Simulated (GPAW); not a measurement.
## PbF2 (Fluorocronite): dielectric function

Aim: the dielectric function of PbF2 (Fluorocronite), with and without local fields.

Method: PBE and many-body steps on it, plane waves, in GPAW 26.7.0.

The database entry behind the starting cell differs from later determinations by our own check (0.1 to 0.3 % short, probably kX units), so it need not match the best structure at ambient conditions.

**1. Set-up**

Symmetry: Fm-3m, No. 225, cubic system. The conventional cell has a = 5.927 Å, b = 5.927 Å, c = 5.927 Å, α = 90.00°, β = 90.00°, γ = 90.00°. Pb has 8 F at 2.57 Å nearest. Nearest to F lie 4 Pb at 2.57 Å. Farther neighbours and most contacts between anions are not listed.

Structure file:

```cif
data_structure
_symmetry_space_group_name_H-M 'P 1'
_symmetry_Int_Tables_number 1
_cell_length_a 4.1912
_cell_length_b 4.1912
_cell_length_c 4.1912
_cell_angle_alpha 60.000
_cell_angle_beta 60.000
_cell_angle_gamma 60.000
_cell_volume 52.06
loop_
_atom_site_label
_atom_site_type_symbol
_atom_site_fract_x
_atom_site_fract_y
_atom_site_fract_z
_atom_site_occupancy
Pb1 Pb 0.00000 0.00000 0.00000 1
F2 F 0.25000 0.25000 0.25000 1
F3 F 0.75000 0.75000 0.75000 1
```

The cell and positions come from the Crystallography Open Database and are kept as given unless a step says otherwise. This is not the form that PbF2 usually takes at ambient conditions. Spin-orbit coupling is left out unless a step names it.

**2. Empty states on the mesh, 8×8×8 mesh, 69 bands**

This step: GPAW 26.7.0; DFT, PBE, plane waves, PAW.

The sums over transitions need many empty states on a uniform mesh; this step solves for them.

The input, run.py:

```python
import json
import numpy as np
from gpaw.mpi import world
from gpaw import GPAW

calc = GPAW('gs.gpw').fixed_density(kpts={'size': (8, 8, 8), 'gamma': True},
    nbands=80,
    convergence={'bands': 69},
    txt='nscf.txt')
calc.write('full.gpw', mode='all')
res = {}
kpts = calc.get_ibz_k_points()
res['kpts'] = kpts
res['eigenvalues'] = [calc.get_eigenvalues(kpt=k) for k in range(len(kpts))]
res['n_electrons'] = calc.get_number_of_electrons()

if world.rank == 0:
    with open('result.json', 'w') as f:
        json.dump(res, f, default=lambda x: x.tolist())
```

On the command line:

```bash
$ mpirun -n 4 gpaw python run.py
```

Numbers of over 12 decimals in the logs are rounded to 6 here.

Output:

```text
Diagonalizing LCAO Hamiltonian
Converting LCAO to pw mode
convergence criteria:
- Maximum integral of absolute [eigenst]ate change: 4e-08 eV^2 / valence electron
maximum number of iterations: 100

SCF iterations
|iter     |     time |      energy | eigst |  dens |
|iter:   1|  |             | +3.97 |       |
|iter:   2|  |             | +2.72 |       |
|iter:   3|  |             | +1.63 |       |
[...]
|iter:  15|  |             | -6.82 |       |
|iter:  16|  |             | -7.22 |       |
|iter:  17|  |             | -7.62c|       |
SCF steps: 17
  __  _  _
 | _ |_)|_||  |
 |__||  | ||/\| - 26.7.0

Input parameters:
  mode=PW(ecut=600.0),
  convergence={'bands': 69},
  gpts=array([24, 24, 24]),
  kpts=MonkhorstPack(size=(8, 8, 8), gamma=True),
  maxiter=100,
  nbands=80,
  occupations=Occupations(name='fermi-dirac', width=0.001, fixmagmom=False),
  parallel={},
  xc=XC(name='PBE')
# Writing to full.gpw (mode='all')
  [... matrices ...]

timing:  # [seconds]
  Total: 0.037  # ━━━━━━━━━━━━━━━━━━━━━━━━━━━━━━━━━━━━━━━━━━━━━━━━━━━━━━━━━━━
```

Wall time 29 s (4 MPI ranks of Arm Neoverse V2, shared host); peak memory 0.79 GiB; 1.9 min of CPU time.

Numbers from this step:

```yaml
gap: 4.345 eV
k_of_the_valence_top: 0.5, 0.25, -0.25
k_of_the_conduction_bottom: 0.5, 0.5, 0
least_direct_gap: 4.491 eV
k_points_computed: 29
lowest_point_of_the_top_converged_band_above_the_valence_top: 55.8312 eV
```

On this mesh the gap is 4.345 eV.

**3. RPA response**

The response function is computed on a frequency grid, with local fields up to the given cutoff.

This step: linear response, RPA, on PBE, plane waves, PAW.

The input, run.py:

```python
import json
import numpy as np
from gpaw.mpi import world
from gpaw.response.df import DielectricFunction

df = DielectricFunction('full.gpw',
    ecut=50,
    nbands=69,
    eta=0.2,
    frequencies={'type': 'nonlinear', 'domega0': 0.05, 'omega2': 10.0},
    intraband=False,
    txt='df.txt')
res = {'optical': {}, 'eels': []}
for d in 'x':
    y0, y = df.get_dielectric_function(direction=d, xc='RPA', filename=None)
    res['optical'][d] = [y0.real, y0.imag, y.real, y.imag]
res['w'] = df.get_frequencies()
for q_c in [[0.125, 0, 0], [0.25, 0, 0], [0.5, 0, 0], [0.75, 0, 0], [1.25, 0, 0]]:
    res['eels'].append(df.get_eels_spectrum(q_c=q_c, xc='RPA', filename=None))

if world.rank == 0:
    with open('result.json', 'w') as f:
        json.dump(res, f, default=lambda x: x.tolist())
```

On the command line:

```bash
$ mpirun -n 4 gpaw python run.py
```

Output:

```text
Using integrator: PointIntegrator
NonLinearFrequencyDescriptor(from 0.000 to 79.160 eV, 371 points)
Nonperiodic BCs:  [False False False]
Using integrator: PointIntegrator
NonLinearFrequencyDescriptor(from 0.000 to 79.160 eV, 371 points)
Nonperiodic BCs:  [False False False]

Calculating chi0 body with:
    Ground state adapter containing:
    Number of spins: 1
    Number of kpoints: 512
    Number of irreducible kpoints: 29
    Number of completely occupied states: 14
    Number of partially occupied states: 14
    Occupied states memory: 2.953125 M / cpu

    Linear response parametrization:
    q_c: [0.0, 0.0, 0.0]
    Number of frequency points: 371
    Planewave cutoff: 50.0
    Number of bands: 69
    Number of planewaves: 51
    Broadening (eta): 0.2
    comm.size: 4
    kncomm.size: 4
    blockcomm.size: 1

    Memory estimate of potentially large arrays:
        chi0_wGG: 14.724289 M / cpu
Integrating chi0 body.

Symmetries of q_c:
    Direct symmetries (Uq -> q): 48
    Indirect symmetries (TUq -> q): 0
In total 48 allowed symmetries.

  [... matrices ...]
29 groups of equivalent kpoints. 94.3359375% reduction.

Integral kind: spectral function

Calculating chi0 optical extensions with:
    Ground state adapter containing:
    Number of spins: 1
    Number of kpoints: 512
    Number of irreducible kpoints: 29
    Number of completely occupied states: 14
    Number of partially occupied states: 14
    Occupied states memory: 2.953125 M / cpu

    Linear response parametrization:
    Number of frequency points: 371
    Planewave cutoff: 50.0
    Number of bands: 69
    Number of planewaves: 51
    Broadening (eta): 0.2
Integrating chi0 head and wings.

Symmetries of q_c:
    Direct symmetries (Uq -> q): 48
    Indirect symmetries (TUq -> q): 0
In total 48 allowed symmetries.

  [... matrices ...]
29 groups of equivalent kpoints. 94.3359375% reduction.

Integral kind: spectral function wings

Calculating chi0 body with:
    Ground state adapter containing:
    Number of spins: 1
    Number of kpoints: 512
    Number of irreducible kpoints: 29
    Number of completely occupied states: 14
    Number of partially occupied states: 14
    Occupied states memory: 2.953125 M / cpu

    Linear response parametrization:
    q_c: [0.125, 0.0, 0.0]
    Number of frequency points: 371
    Planewave cutoff: 50.0
    Number of bands: 69
    Number of planewaves: 46
    Broadening (eta): 0.2
    comm.size: 4
    kncomm.size: 4
    blockcomm.size: 1

    Memory estimate of potentially large arrays:
        chi0_wGG: 11.978699 M / cpu
Integrating chi0 body.

Symmetries of q_c:
    Direct symmetries (Uq -> q): 6
    Indirect symmetries (TUq -> q): 0
In total 6 allowed symmetries.

  [... matrices ...]
120 groups of equivalent kpoints. 76.5625% reduction.

Integral kind: spectral function

[... 4 further calls ...]
```

The job ended after 26 s (4 MPI ranks; peak memory 1.1 GiB; 1.7 min of CPU time).

Numbers from this step:

```yaml
eps_at_zero_frequency: 3.192
the_same_without_local_fields: 3.596
```

The static value is 3.19.

The ε₂ has structure finer than the step of the table below, so its rows give means over 1 eV, whole bins alone (the curve runs from 0 to 39.8 eV). Peaks (eV: height): xx, no local fields 5.4: 4.96, 7.8: 5.16, 9.4: 3.53, 17.4: 1.47; xx, local fields 5.6: 3.44, 7.0: 4.03, 8.0: 4.98, 9.4: 3.26, 14.4: 1.28, 19.2: 1.24, 22.4: 1.79.

RPA, broadening 0.2 eV. Table of ε₂ by photon energy; means over each step:

```csv
photon energy (eV),"xx, no local fields","xx, local fields"
1,0.0200,0.0155
2,0.0478,0.0364
3,0.104,0.0766
4,0.361,0.233
5,2.83,1.76
6,3.39,2.90
7,4.28,3.62
8,4.23,3.99
9,2.73,2.53
10,2.31,2.16
11,1.68,1.21
12,0.984,0.702
13,1.21,0.725
14,0.903,0.965
15,0.460,0.597
16,0.792,0.662
17,1.34,1.10
18,1.26,1.11
19,1.32,1.17
20,1.05,0.982
21,0.847,0.639
22,1.10,1.22
23,0.412,0.727
24,0.336,0.324
25,0.287,0.269
26,0.270,0.237
27,0.262,0.217
28,0.324,0.268
29,0.294,0.276
30,0.243,0.208
31,0.329,0.239
32,0.413,0.342
33,0.337,0.272
34,0.340,0.267
35,0.318,0.270
36,0.362,0.318
37,0.328,0.304
38,0.352,0.311
39,0.325,0.306
```

The loss function, xx has structure finer than the step of the table below, so its rows give means over 2 eV, whole bins alone (the curve runs from 0 to 39.8 eV). Peaks (eV: height): 11.6: 1.12, 14.6: 0.871, 20.4: 0.969, 23.2: 2.17.

Optical limit, local fields. The loss function, xx by energy loss; means over each step:

energy loss (eV), loss function, xx and a bar:
```
        2       0.00 
        4       0.02 
        6       0.12 ###
        8       0.26 ######
       10       0.51 ############
       12       0.80 ##################
       14       0.56 #############
       16       0.33 ########
       18       0.49 ###########
       20       0.75 #################
       22       0.65 ###############
       24       1.32 ##############################
       26       0.50 ###########
       28       0.36 ########
       30       0.30 #######
       32       0.35 ########
       34       0.31 #######
       36       0.33 #######
       38       0.35 ########
```

The -Im 1/eps(q) has structure finer than the step of the table below, so its rows give means over 1 eV, whole bins alone (the curve runs from 0 to 39.8 eV). Peaks (eV: height): q = 0.230 1/A 11.6: 1.04, 14.6: 0.762, 20.2: 0.850, 23.0: 1.76; q = 0.459 1/A 11.6: 0.959, 14.6: 0.627, 20.4: 0.771, 23.0: 1.52; q = 0.918 1/A 11.6: 0.800, 14.6: 0.507, 23.0: 0.958, 32.4: 0.447; q = 1.377 1/A 11.8: 0.337, 14.6: 0.473, 23.0: 0.616, 28.4: 0.518; q = 2.295 1/A 23.0: 0.231, 28.4: 0.290, 30.8: 0.307, 38.2: 0.326.

RPA, local fields; q along the first reciprocal vector. The -Im 1/eps(q) by energy loss; means over each step:

```csv
energy loss (eV),q = 0.230 1/A,q = 0.459 1/A,q = 0.918 1/A,q = 1.377 1/A,q = 2.295 1/A
1,0.00140,0.00126,8.3e-4,5.4e-4,2.6e-4
2,0.00304,0.00274,0.00176,0.00115,5.6e-4
3,0.00546,0.00489,0.00299,0.00195,9.8e-4
4,0.0119,0.0108,0.00533,0.00336,0.00207
5,0.0526,0.0456,0.0142,0.0100,0.00866
6,0.115,0.0826,0.0299,0.0203,0.0140
7,0.151,0.128,0.0860,0.0603,0.0261
8,0.229,0.238,0.202,0.119,0.0519
9,0.365,0.366,0.232,0.114,0.0483
10,0.470,0.403,0.229,0.164,0.0466
11,0.827,0.781,0.489,0.244,0.124
12,0.844,0.758,0.552,0.320,0.139
13,0.478,0.428,0.324,0.219,0.0771
14,0.452,0.401,0.301,0.234,0.0903
15,0.508,0.443,0.348,0.287,0.0844
16,0.262,0.264,0.222,0.147,0.0507
17,0.366,0.340,0.248,0.161,0.0735
18,0.458,0.421,0.315,0.201,0.0772
19,0.494,0.438,0.331,0.217,0.0872
20,0.730,0.643,0.509,0.353,0.129
21,0.584,0.578,0.508,0.421,0.188
22,0.486,0.518,0.528,0.420,0.194
23,1.38,1.23,0.849,0.550,0.219
24,0.868,0.862,0.670,0.417,0.187
25,0.547,0.598,0.537,0.362,0.164
26,0.378,0.441,0.505,0.382,0.182
27,0.287,0.322,0.471,0.410,0.187
28,0.303,0.313,0.418,0.477,0.254
29,0.359,0.333,0.354,0.451,0.247
30,0.266,0.271,0.306,0.347,0.257
31,0.254,0.267,0.327,0.336,0.297
32,0.392,0.399,0.406,0.365,0.266
33,0.355,0.364,0.372,0.346,0.245
34,0.291,0.292,0.311,0.316,0.238
35,0.293,0.298,0.307,0.297,0.240
36,0.320,0.314,0.310,0.295,0.269
37,0.339,0.327,0.325,0.309,0.297
38,0.355,0.356,0.370,0.340,0.317
39,0.390,0.387,0.367,0.338,0.275
```

**4. ALDA response**

This step: linear response, ALDA, on PBE, plane waves, PAW.

Changes to run.py since step 3:

```diff
@@ -14,7 +14,7 @@
 for d in 'x':
-    y0, y = df.get_dielectric_function(direction=d, xc='RPA', filename=None)
+    y0, y = df.get_dielectric_function(direction=d, xc='ALDA', filename=None)
     res['optical'][d] = [y0.real, y0.imag, y.real, y.imag]
 res['w'] = df.get_frequencies()
-for q_c in [[0.125, 0, 0], [0.25, 0, 0], [0.5, 0, 0], [0.75, 0, 0], [1.25, 0, 0]]:
-    res['eels'].append(df.get_eels_spectrum(q_c=q_c, xc='RPA', filename=None))
+for q_c in [[0.5, 0, 0]]:
+    res['eels'].append(df.get_eels_spectrum(q_c=q_c, xc='ALDA', filename=None))
```

On the command line:

```bash
$ mpirun -n 4 gpaw python run.py
```

Output:

```text
Using integrator: PointIntegrator
NonLinearFrequencyDescriptor(from 0.000 to 79.160 eV, 371 points)
Nonperiodic BCs:  [False False False]
Using integrator: PointIntegrator
NonLinearFrequencyDescriptor(from 0.000 to 79.160 eV, 371 points)
Nonperiodic BCs:  [False False False]

Calculating chi0 body with:
    Ground state adapter containing:
    Number of spins: 1
    Number of kpoints: 512
    Number of irreducible kpoints: 29
    Number of completely occupied states: 14
    Number of partially occupied states: 14
    Occupied states memory: 2.953125 M / cpu

    Linear response parametrization:
    q_c: [0.0, 0.0, 0.0]
    Number of frequency points: 371
    Planewave cutoff: 50.0
    Number of bands: 69
    Number of planewaves: 51
    Broadening (eta): 0.2
    comm.size: 4
    kncomm.size: 4
    blockcomm.size: 1

    Memory estimate of potentially large arrays:
        chi0_wGG: 14.724289 M / cpu
Integrating chi0 body.

Symmetries of q_c:
    Direct symmetries (Uq -> q): 48
    Indirect symmetries (TUq -> q): 0
In total 48 allowed symmetries.

  [... matrices ...]
29 groups of equivalent kpoints. 94.3359375% reduction.

Integral kind: spectral function

Calculating chi0 optical extensions with:
    Ground state adapter containing:
    Number of spins: 1
    Number of kpoints: 512
    Number of irreducible kpoints: 29
    Number of completely occupied states: 14
    Number of partially occupied states: 14
    Occupied states memory: 2.953125 M / cpu

    Linear response parametrization:
    Number of frequency points: 371
    Planewave cutoff: 50.0
    Number of bands: 69
    Number of planewaves: 51
    Broadening (eta): 0.2
Integrating chi0 head and wings.

Symmetries of q_c:
    Direct symmetries (Uq -> q): 48
    Indirect symmetries (TUq -> q): 0
[...]
In total: 1.000000 of the surface norm square could be covered on average

    RSHE of atom 2
      (l,m)   max weight  avg weight  included
[...]
[... further lines of this kind ...]
      In total: 1.000000 of the surface norm square is covered on average
      In total: 1.000000 of the surface norm square could be covered on average

  [... matrices ...]

Calculating chi0 body with:
    Ground state adapter containing:
    Number of spins: 1
    Number of kpoints: 512
    Number of irreducible kpoints: 29
    Number of completely occupied states: 14
    Number of partially occupied states: 14
    Occupied states memory: 2.953125 M / cpu

    Linear response parametrization:
    q_c: [0.5, 0.0, 0.0]
    Number of frequency points: 371
    Planewave cutoff: 50.0
    Number of bands: 69
    Number of planewaves: 40
    Broadening (eta): 0.2
    comm.size: 4
    kncomm.size: 4
    blockcomm.size: 1

    Memory estimate of potentially large arrays:
        chi0_wGG: 9.0576171875 M / cpu
Integrating chi0 body.

Symmetries of q_c:
    Direct symmetries (Uq -> q): 12
    Indirect symmetries (TUq -> q): 0
In total 12 allowed symmetries.

  [... matrices ...]
65 groups of equivalent kpoints. 87.3046875% reduction.

Integral kind: spectral function

Calculating ALDA kernel
Calculating f(G)
    Calculating PAW corrections

    RSHE of atom 0
      (l,m)   max weight  avg weight  included
[...]
(4,-2)  0.00000000  0.00000000  yes
      (4,-1)  0.00000000  0.00000000  yes
      In total: 1.000000 of the surface norm square is covered on average
      In total: 1.000000 of the surface norm square could be covered on average

    RSHE of atom 1
      (l,m)   max weight  avg weight  included
[... further lines of this kind ...]
      In total: 1.000000 of the surface norm square is covered on average
      In total: 1.000000 of the surface norm square could be covered on average

    RSHE of atom 2
      (l,m)   max weight  avg weight  included
      In total: 1.000000 of the surface norm square is covered on average
      In total: 1.000000 of the surface norm square could be covered on average
```

Wall time 9.1 s (4 MPI ranks); peak memory 1.1 GiB.

Numbers from this step:

```
ε at zero frequency           : 3.279
the same without local fields : 3.596
```

The static value is 3.28.

The ε₂ has structure finer than the step of the table below, so its rows give means over 1 eV, whole bins alone (the curve runs from 0 to 39.8 eV). Peaks (eV: height): xx, no local fields 5.4: 4.96, 7.8: 5.16, 9.4: 3.53, 17.4: 1.47; xx, local fields 5.4: 3.63, 7.0: 4.16, 8.0: 5.07, 9.4: 3.42, 17.4: 1.34, 22.2: 1.68.

ALDA, broadening 0.2 eV. The ε₂ by photon energy; means over each step:

```csv
photon energy (eV),"xx, no local fields","xx, local fields"
1,0.0200,0.0163
2,0.0478,0.0384
3,0.104,0.0812
4,0.361,0.254
5,2.83,1.93
6,3.39,3.00
7,4.28,3.72
8,4.23,4.08
9,2.73,2.64
10,2.31,2.19
11,1.68,1.27
12,0.984,0.759
13,1.21,0.840
14,0.903,1.02
15,0.460,0.514
16,0.792,0.722
17,1.34,1.21
18,1.26,1.17
19,1.32,1.22
20,1.05,1.00
21,0.847,0.676
22,1.10,1.28
23,0.412,0.612
24,0.336,0.336
25,0.287,0.277
26,0.270,0.252
27,0.262,0.238
28,0.324,0.297
29,0.294,0.292
30,0.243,0.223
31,0.329,0.268
32,0.413,0.376
33,0.337,0.304
34,0.340,0.303
35,0.318,0.298
36,0.362,0.343
37,0.328,0.312
38,0.352,0.325
39,0.325,0.317
```

**5. RPA response, local-field cutoff (8×8×8 mesh, 69 bands, screening to 5 eV, broadening 0.2 eV)**

This step: linear response, RPA, on PBE, plane waves, PAW.

Changes to run.py since step 4:

```diff
@@ -6,3 +6,3 @@
 df = DielectricFunction('full.gpw',
-    ecut=50,
+    ecut=5,
     nbands=69,
@@ -14,3 +14,3 @@
 for d in 'x':
-    y0, y = df.get_dielectric_function(direction=d, xc='ALDA', filename=None)
+    y0, y = df.get_dielectric_function(direction=d, xc='RPA', filename=None)
     res['optical'][d] = [y0.real, y0.imag, y.real, y.imag]
@@ -18,3 +18,3 @@
 for q_c in [[0.5, 0, 0]]:
-    res['eels'].append(df.get_eels_spectrum(q_c=q_c, xc='ALDA', filename=None))
+    res['eels'].append(df.get_eels_spectrum(q_c=q_c, xc='RPA', filename=None))
```

On the command line:

```bash
$ mpirun -n 4 gpaw python run.py
```

Output:

```text
Using integrator: PointIntegrator
NonLinearFrequencyDescriptor(from 0.000 to 79.160 eV, 371 points)
Nonperiodic BCs:  [False False False]
Using integrator: PointIntegrator
NonLinearFrequencyDescriptor(from 0.000 to 79.160 eV, 371 points)
Nonperiodic BCs:  [False False False]

Calculating chi0 body with:
    Ground state adapter containing:
    Number of spins: 1
    Number of kpoints: 512
    Number of irreducible kpoints: 29
    Number of completely occupied states: 14
    Number of partially occupied states: 14
    Occupied states memory: 2.953125 M / cpu

    Linear response parametrization:
    q_c: [0.0, 0.0, 0.0]
    Number of frequency points: 371
    Planewave cutoff: 5.0
    Number of bands: 69
    Number of planewaves: 1
    Broadening (eta): 0.2
    comm.size: 4
    kncomm.size: 4
    blockcomm.size: 1

    Memory estimate of potentially large arrays:
        chi0_wGG: 0.00566101 M / cpu
Integrating chi0 body.

Symmetries of q_c:
    Direct symmetries (Uq -> q): 48
    Indirect symmetries (TUq -> q): 0
In total 48 allowed symmetries.

  [... matrices ...]
29 groups of equivalent kpoints. 94.3359375% reduction.

Integral kind: spectral function

Calculating chi0 optical extensions with:
    Ground state adapter containing:
    Number of spins: 1
    Number of kpoints: 512
    Number of irreducible kpoints: 29
    Number of completely occupied states: 14
    Number of partially occupied states: 14
    Occupied states memory: 2.953125 M / cpu

    Linear response parametrization:
    Number of frequency points: 371
    Planewave cutoff: 5.0
    Number of bands: 69
    Number of planewaves: 1
    Broadening (eta): 0.2
Integrating chi0 head and wings.

Symmetries of q_c:
    Direct symmetries (Uq -> q): 48
    Indirect symmetries (TUq -> q): 0
In total 48 allowed symmetries.

  [... matrices ...]
29 groups of equivalent kpoints. 94.3359375% reduction.

Integral kind: spectral function wings

Calculating chi0 body with:
    Ground state adapter containing:
    Number of spins: 1
    Number of kpoints: 512
    Number of irreducible kpoints: 29
    Number of completely occupied states: 14
    Number of partially occupied states: 14
    Occupied states memory: 2.953125 M / cpu

    Linear response parametrization:
    q_c: [0.5, 0.0, 0.0]
    Number of frequency points: 371
    Planewave cutoff: 5.0
    Number of bands: 69
    Number of planewaves: 2
    Broadening (eta): 0.2
    comm.size: 4
    kncomm.size: 4
    blockcomm.size: 1

    Memory estimate of potentially large arrays:
        chi0_wGG: 0.022644 M / cpu
Integrating chi0 body.

Symmetries of q_c:
    Direct symmetries (Uq -> q): 12
    Indirect symmetries (TUq -> q): 0
In total 12 allowed symmetries.

  [... matrices ...]
65 groups of equivalent kpoints. 87.3046875% reduction.

Integral kind: spectral function
```

Elapsed: 7.7 s, on 4 MPI ranks; peak memory 1.1 GiB; 30 s of CPU time.

This step gave:

```
ε at zero frequency           : 3.596
the same without local fields : 3.596
```

The static value is 3.60.

(Part 1 of 2 ends here.)

[Paths, hosts, dates, memory and timing lines, banners, echoed tables and standing remarks are left out of the program output.]

[Logs are printed without paths, hosts, clocks, repeated set-up lines and the standing remarks that a program may print on its own settings, such as how far it seeks lower states.]

[Runs of the session that timed out or met a known fault of the program may be left out.]

[Hosts, paths, dates, database ids (printed as entryN), source tags and the programs' standing remarks are cut or masked in the printed files.]
